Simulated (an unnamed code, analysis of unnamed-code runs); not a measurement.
# Reproducing a measured hyperfine coupling: H centre (neutral interstitial F) in BaF2

Subject: H centre (neutral interstitial F) in BaF2. Wanted: its hyperfine coupling, in one set-up (HSE06 on PBE structures, 108-site cell, PBE lattice, 420 eV, k: the single point 1/4 1/4 1/4 then the zone centre alone). The model is a cell of 108 host atoms with 1 F put in. The isotropic coupling follows from the spin density at the nucleus, the nuclear g-factor and the total spin. Exact exchange opens the gap, stiffens bonds and lessens the self-interaction error, at many times the cost.

What was measured. 19F on the interstitial side, contact part, printed as 265 G: 742.7 MHz, by EPR (spin resonance) (quoted in “Geometry and charge distribution of H centres in the fluorite structure”, 1981, S Parker, K S Song, C R A Catlow and A M Stoneham, quoting earlier work (1974)). 19F on the lattice side, contact part, printed as 246 G: 689.4 MHz, by EPR (spin resonance) (quoted in “Geometry and charge distribution of H centres in the fluorite structure”, 1981, S Parker, K S Song, C R A Catlow and A M Stoneham, quoting earlier work (1974)).

Method: plane-wave PAW DFT, PBE; relaxation of all atoms of a defect supercell, in the unnamed code.

## Step 1: The structure

The cell holds 109 atoms: 36 Ba and 73 F. Cell: a = 13.250 Å, b = 13.250 Å, c = 17.666 Å, α = 60.0°, β = 60.0°, γ = 60.0°. It derives from BaF2 (space group Fm-3m). Nearest the centre at fractional (0.342, 0.441, 0.581): F109 at 0.81 Å, F56 at 1.16 Å, Ba55 at 2.55 Å, Ba58 at 2.55 Å, Ba67 at 2.55 Å, F9 at 2.74 Å, F18 at 2.74 Å, F21 at 2.74 Å.

The host's primitive cell comes from a first run (plane-wave PAW DFT, PBE; relaxation of the host's cell and atoms): vectors of 4.417, 4.417 and 4.417 Å. That is 20.31 Å³ an atom, 2.2 % over the diffraction cell's volume. The supercell is built on it.

## Step 2: Relaxation, charge 0

Every later number rests on the structure around the defect, so the atoms are relaxed at the host's lattice first.

relax/input.yaml reads:

```yaml
relax:
  f_tol: 0.02
  max_steps: 80
  escape_saddle: false
crystal:
  lattice:
    - [0.0, 9.3689868, 9.3689868]
    - [9.3689868, 0.0, 9.3689868]
    - [12.4919824, 12.4919824, 0.0]
  atoms:
    - { symbol: Ba, position: [0.0, 0.0, 0.0] }
    - { symbol: F, position: [0.083333333, 0.083333333, 0.0625] }
[... 3 atom lines left out ...]
    - { symbol: F, position: [0.25, 0.25, 0.4375] }
[... 2 atom lines left out ...]
    - { symbol: F, position: [0.25, 0.25, 0.6875] }
[... 1 atom line left out ...]
    - { symbol: F, position: [0.083333333, 0.083333333, 0.8125] }
    - { symbol: F, position: [0.25, 0.25, 0.9375] }
[... 5 atom lines left out ...]
    - { symbol: F, position: [0.25, 0.583333333, 0.4375] }
[... 1 atom line left out ...]
    - { symbol: F, position: [0.083333333, 0.416666667, 0.5625] }
    - { symbol: F, position: [0.25, 0.583333333, 0.6875] }
    - { symbol: Ba, position: [0.0, 0.333333333, 0.75] }
    - { symbol: F, position: [0.083333333, 0.416666667, 0.8125] }
[... 5 atom lines left out ...]
    - { symbol: F, position: [0.083333333, 0.75, 0.3125] }
    - { symbol: F, position: [0.25, 0.916666667, 0.4375] }
    - { symbol: Ba, position: [0.0, 0.666666667, 0.5] }
    - { symbol: F, position: [0.083333333, 0.75, 0.5625] }
[... 1 atom line left out ...]
    - { symbol: Ba, position: [0.0, 0.666666667, 0.75] }
[... 7 atom lines left out ...]
    - { symbol: F, position: [0.583333333, 0.25, 0.4375] }
[... 1 atom line left out ...]
    - { symbol: F, position: [0.416666667, 0.083333333, 0.5625] }
    - { symbol: F, position: [0.583333333, 0.25, 0.6875] }
    - { symbol: Ba, position: [0.333333333, 0.0, 0.75] }
    - { symbol: F, position: [0.416666667, 0.083333333, 0.8125] }
[... 3 atom lines left out ...]
    - { symbol: F, position: [0.583333333, 0.583333333, 0.1875] }
[... 1 atom line left out ...]
    - { symbol: F, position: [0.416666667, 0.416666667, 0.3125] }
    - { symbol: F, position: [0.583333333, 0.583333333, 0.4375] }
    - { symbol: Ba, position: [0.333333333, 0.333333333, 0.5] }
    - { symbol: F, position: [0.449023421, 0.405881082, 0.554410812] }
    - { symbol: F, position: [0.583333333, 0.583333333, 0.6875] }
    - { symbol: Ba, position: [0.333333333, 0.333333333, 0.75] }
    - { symbol: F, position: [0.416666667, 0.416666667, 0.8125] }
[... 4 atom lines left out ...]
    - { symbol: Ba, position: [0.333333333, 0.666666667, 0.25] }
    - { symbol: F, position: [0.416666667, 0.75, 0.3125] }
[... 1 atom line left out ...]
    - { symbol: Ba, position: [0.333333333, 0.666666667, 0.5] }
    - { symbol: F, position: [0.416666667, 0.75, 0.5625] }
    - { symbol: F, position: [0.583333333, 0.916666667, 0.6875] }
    - { symbol: Ba, position: [0.333333333, 0.666666667, 0.75] }
[... 8 atom lines left out ...]
    - { symbol: Ba, position: [0.666666667, 0.0, 0.5] }
    - { symbol: F, position: [0.75, 0.083333333, 0.5625] }
[... 1 atom line left out ...]
    - { symbol: Ba, position: [0.666666667, 0.0, 0.75] }
[... 5 atom lines left out ...]
    - { symbol: Ba, position: [0.666666667, 0.333333333, 0.25] }
    - { symbol: F, position: [0.75, 0.416666667, 0.3125] }
[... 1 atom line left out ...]
    - { symbol: Ba, position: [0.666666667, 0.333333333, 0.5] }
    - { symbol: F, position: [0.75, 0.416666667, 0.5625] }
    - { symbol: F, position: [0.916666667, 0.583333333, 0.6875] }
    - { symbol: Ba, position: [0.666666667, 0.333333333, 0.75] }
[... 5 atom lines left out ...]
    - { symbol: Ba, position: [0.666666667, 0.666666667, 0.25] }
[... 2 atom lines left out ...]
    - { symbol: Ba, position: [0.666666667, 0.666666667, 0.5] }
[... 5 atom lines left out ...]
    - { symbol: F, position: [0.267675, 0.46633, 0.599748] }
basis:
  ecutwfc: 420
  xc_grid: 2
hamiltonian:
  xc: pbe
kpoints:
  mp_grid: { grid: [1, 1, 1], shift: [0.25, 0.25, 0.25] }
magnetization:
  spin_polarized: true
  initial_magnetization: 1
  spin_locking: { lock_magnetization: hard }
scf:
  occupations: { method: fermi_dirac, width: 0.01 }
  max_iter: 120
output:
  forces: true
checkpoint:
  write: "../relax.run"
  compress: false
  write_wavefunctions: true
  write_every: 100000
```

Started as:

```sh
$ dft run input.yaml --threads 32 --pin off --max-ram 131891MiB --backend cuda --events-out ev --progress --plain --runs-dir out
```

Numbers of over 12 decimals in the logs are rounded to 6 here.

The log of the run:

```text
Engine: dft, aarch64-unknown-linux-gnu
[...]
Pseudopotential: Ba, paw, valence charge 10, recommended cutoff 420 eV (normal), Ba.paw
Pseudopotential: F, paw, valence charge 7, recommended cutoff 420 eV (normal), F.paw
Functional definition: PBE
[...]
Crystal: 109 atoms, lattice volume = 2193.040 Å³
Basis set: ecut = 420 eV, 42897 PW (Γ), exchange–correlation on 180×180×240 points (8 copies of the dense FFT grid, shifted against one another)
Bands: 545, of which v1, the nominal top of the filled ones, is band 436 counted from 1 (435 counted from 0)
[...]
Space group: P1 (ITA 1), of the structure as read, at distance tolerance 1.3e-4 Å
[...]
k-points: 1
[...]
Functional: x = pbe(κ = 0.804, μ = 0.219515), c = pbe(β = 0.066725)
SCF iter   1: F=—  HF=-273518.118680 eV  |Δ(HF+E_count)|=         —  Δρ=7.24e-2 (↑7.15e-2 ↓7.24e-2)  dr2=4.23e2  dr2_m=2.16e-1  M=1.000 μB ∫|m|=1.007 μB  Hψ=5134
[...]
SCF 8 converged in 9 iterations: F = -273411.945019 eV  dr2 = 1.91e-8
relax step   8: F+E_penalty+E_count = -273411.94501881 eV  Δ(F+E_penalty+E_count) = -2.055e-3 eV  max|allowed force component| = 1.665e-2 eV/Å  Δτ_max = 0.0194 Å  (9 SCF iters, accepted)
[...]
SCF converged after 9 iterations
[...]
Magnetization: 1.0000 μB (436.0000 up, 435.0000 down)
Absolute magnetization: 1.1033 μB (∫|ρ↑−ρ↓|, with the PAW one-centre terms)
[...]
Free energy (F): -273411.945019 eV
[...]
Fermi energy:    3.217780 (↑ 6.443401, ↓ 3.217494) eV
--- Per-component energies (eV) ---
[...]
--- Forces (eV/Å), atoms counted from 1 ---
[...]
--- Band table (eV) ---
[...]
--- Relaxed structure (8 steps of the walk, 7 accepted, 0 SCFs on fresh bases) ---
[...]
```

It took 15 s on 1 × NVIDIA GB200 with 32 threads of Arm Neoverse V2, shared host; peak memory 3.6 GiB.

Step by step:

```tsv
step	energy less that of the first step (eV)	largest force component (eV/Å)
1	0.0000	0.8440
2	-0.1710	0.4171
3	-0.3629	0.1386
4	-0.3651	0.2149
5	-0.3946	0.1421
6	-0.3927	0.1610
7	-0.4099	0.0402
8	-0.4119	0.0167
```

Relaxation step 6 was tried and not accepted.

The atoms that moved most (Å):

```tsv
atom	dx	dy	dz	length
F109	0.273	-0.273	-0.275	0.474
F56	0.203	-0.202	-0.202	0.351
F9	-0.083	0.085	-0.100	0.155
F18	-0.081	-0.102	0.082	0.154
F21	0.098	0.083	0.083	0.153
Ba91	-0.041	0.038	0.042	0.070
Ba58	0.050	0.005	-0.049	0.070
Ba67	0.047	-0.049	0.004	0.067
```

Neighbours of F109 at the end:

```tsv
atom	distance (Å)
F56	2.085
F21	2.717
F9	2.718
F18	2.719
Ba55	2.826
Ba58	2.829
Ba67	2.830
F20	3.019
F32	3.021
F23	3.024
```

This step gave:

```yaml
free_energy: -273411.9450 eV
total_moment: 1 μB
integral_of_the_absolute_spin_density: 1.103 μB
spin_contamination: 0.002294
```

The relaxation ends 3.8 meV an atom lower, with a largest force component of 0.017 eV/Å.

## Step 3: Contact spin densities

The relaxed structure is kept, and the final numbers are taken at the final level and k-points.

This step: plane-wave PAW DFT, HSE06; single point of a defect supercell on the structure relaxed with PBE.

point/input.yaml reads:

```yaml
crystal:
  lattice:
    - [0.0, 9.3689868, 9.3689868]
    - [9.3689868, 0.0, 9.3689868]
    - [12.4919824, 12.4919824, 0.0]
  atoms:
    - { symbol: Ba, position: [0.0006775, -0.000319859, -0.000192936] }
    - { symbol: F, position: [0.083584529, 0.082760882, 0.0628951] }
[... 6 atom lines left out ...]
    - { symbol: F, position: [0.253645456, 0.235685252, 0.691602201] }
[... 8 atom lines left out ...]
    - { symbol: F, position: [0.253236803, 0.588855812, 0.426902984] }
[... 2 atom lines left out ...]
    - { symbol: F, position: [0.253602118, 0.588565053, 0.691454486] }
[... 20 atom lines left out ...]
    - { symbol: F, position: [0.580562659, 0.253119122, 0.439970988] }
[... 2 atom lines left out ...]
    - { symbol: F, position: [0.581016605, 0.253036764, 0.684660481] }
[... 8 atom lines left out ...]
    - { symbol: F, position: [0.580681329, 0.579660474, 0.439793982] }
    - { symbol: Ba, position: [0.328413077, 0.333135151, 0.499950754] }
    - { symbol: F, position: [0.416621513, 0.416690178, 0.562574217] }
[... 1 atom line left out ...]
    - { symbol: Ba, position: [0.328335919, 0.333090931, 0.754176725] }
[... 8 atom lines left out ...]
    - { symbol: Ba, position: [0.328466425, 0.671957936, 0.49976236] }
[... 23 atom lines left out ...]
    - { symbol: Ba, position: [0.67316347, 0.33135928, 0.49816404] }
[... 17 atom lines left out ...]
    - { symbol: F, position: [0.223860658, 0.480818631, 0.610773001] }
basis:
  ecutwfc: 420
  xc_grid: 2
hamiltonian:
  xc: hse06
kpoints:
  mp_grid: { grid: [1, 1, 1] }
magnetization:
  spin_polarized: true
  initial_magnetization: 1
  spin_locking: { lock_magnetization: hard }
scf:
  occupations: { method: fermi_dirac, width: 0.01 }
  max_iter: 120
output:
  forces: true
  efg: {}
  eigenvalues: true
checkpoint:
  read: "../relax.run"
```

The log of the run:

```text
Warning: checkpoint.read: hamiltonian.xc differs: saved pbe, current hse06; the SCF iterates under this deck's functional from the saved state
Ba: output.efg is read without spin–orbit coupling, which moves field gradients at and beside such atoms by some per cent and up to a factor of two; PAW files take it under magnetization.noncollinear  [...]
[...]
Crystal: 109 atoms, lattice volume = 2193.040 Å³
Basis set: ecut = 420 eV, 42897 PW (Γ), exchange–correlation on 180×180×240 points (8 copies of the dense FFT grid, shifted against one another)
Bands: 545, of which v1, the nominal top of the filled ones, is band 436 counted from 1 (435 counted from 0)
[...]
k-points: 1
[...]
hybrid outer 2: dexx = +1.146e-5 eV, tail = 1.30e-7 eV, Δε = 3.13e-3 eV (about 5.25e-5 eV left of the loop's levels), ΔF = 9.11e-3 eV/Å (tail 7.05e-4)
[...]
hybrid SCF converged: 2 outer / 17 inner (+5 warm-up), last move |dexx| = 1.15e-5 eV, tail = 1.30e-7 eV
Magnetization: 1.0000 μB (436.0000 up, 435.0000 down)
Absolute magnetization: 1.1495 μB (∫|ρ↑−ρ↓|, with the PAW one-centre terms)
[...]
Free energy (F): -273575.016277 eV
[...]
Fermi energy:    2.686665 (↑ 5.765156, ↓ 2.684857) eV
[...]
--- Forces (eV/Å), atoms counted from 1 ---
[...]
--- PAW observables at the nuclei: V_zz in 10²¹ V/m², potentials from the cell's mean, atoms counted from 1 ---
[...]
--- Band table (eV) ---
[...]
```

Run time: 29 s. Hardware: 1 × NVIDIA GB200 with 32 threads; peak memory 3.9 GiB; 3.7 min of CPU time.

This step gave:

```
free energy                           : -273575.0163 eV
total moment                          : 1 μB
integral of the absolute spin density : 1.149 μB
spin contamination                    : 0.006794
```

The largest moments in the atoms' spheres: F109 0.61, F56 0.36, Ba91 0.01, F93 0.00, F78 0.00, F32 0.00 μB.

Isotropic hyperfine couplings from the contact spin densities (Fermi contact term with core polarisation, no dipolar part), the largest:

```tsv
atom	isotope	distance from the centre (Å)	contact spin density (e/Å³)	A (MHz)
F56	19F	0.81	0.636	396.8
F109	19F	1.28	0.539	335.9
Ba91	137Ba	3.58	0.139	10.3
Ba55	137Ba	2.59	-0.119	-8.8
Ba67	137Ba	2.60	-0.118	-8.8
Ba58	137Ba	2.60	-0.118	-8.8
F93	19F	4.56	0.00586	3.7
F21	19F	2.86	-0.00549	-3.4
F9	19F	2.87	-0.00547	-3.4
F18	19F	2.87	-0.00544	-3.4
```

## Step 4: Summary of results

```json
{
  "19F on the interstitial side, contact part": "335.9 MHz",
  "19F on the lattice side, contact part": "396.8 MHz",
  "integral of the absolute spin density": "1.15 μB",
  "time of the whole chain": "47 s on 32 threads and a graphics card"
}
```

What this shows: 19F on the interstitial side, contact part: computed 335.9 MHz, measured 742.7 MHz; 406.8 MHz (55 %) below the measurement. 19F on the lattice side, contact part: computed 396.8 MHz, measured 689.4 MHz; 292.6 MHz (42 %) below the measurement. Only the isotropic (Fermi contact) part is computed, with core polarisation; no vibrational averaging. Limits: the zone centre alone is a coarse sampling for this cell; the structure comes from another functional than the final numbers.

[Logs are printed without paths, hosts, clocks, repeated set-up lines and the standing remarks that a program may print on its own settings, such as how far it seeks lower states.]

[Hosts, paths, dates, database ids (printed as entryN), source tags and the programs' standing remarks are cut or masked in the printed files.]

[For some hosts the program warned that the k-mesh of the response run may be too coarse for force constants and the static dielectric constant; such warnings are not shown here.]
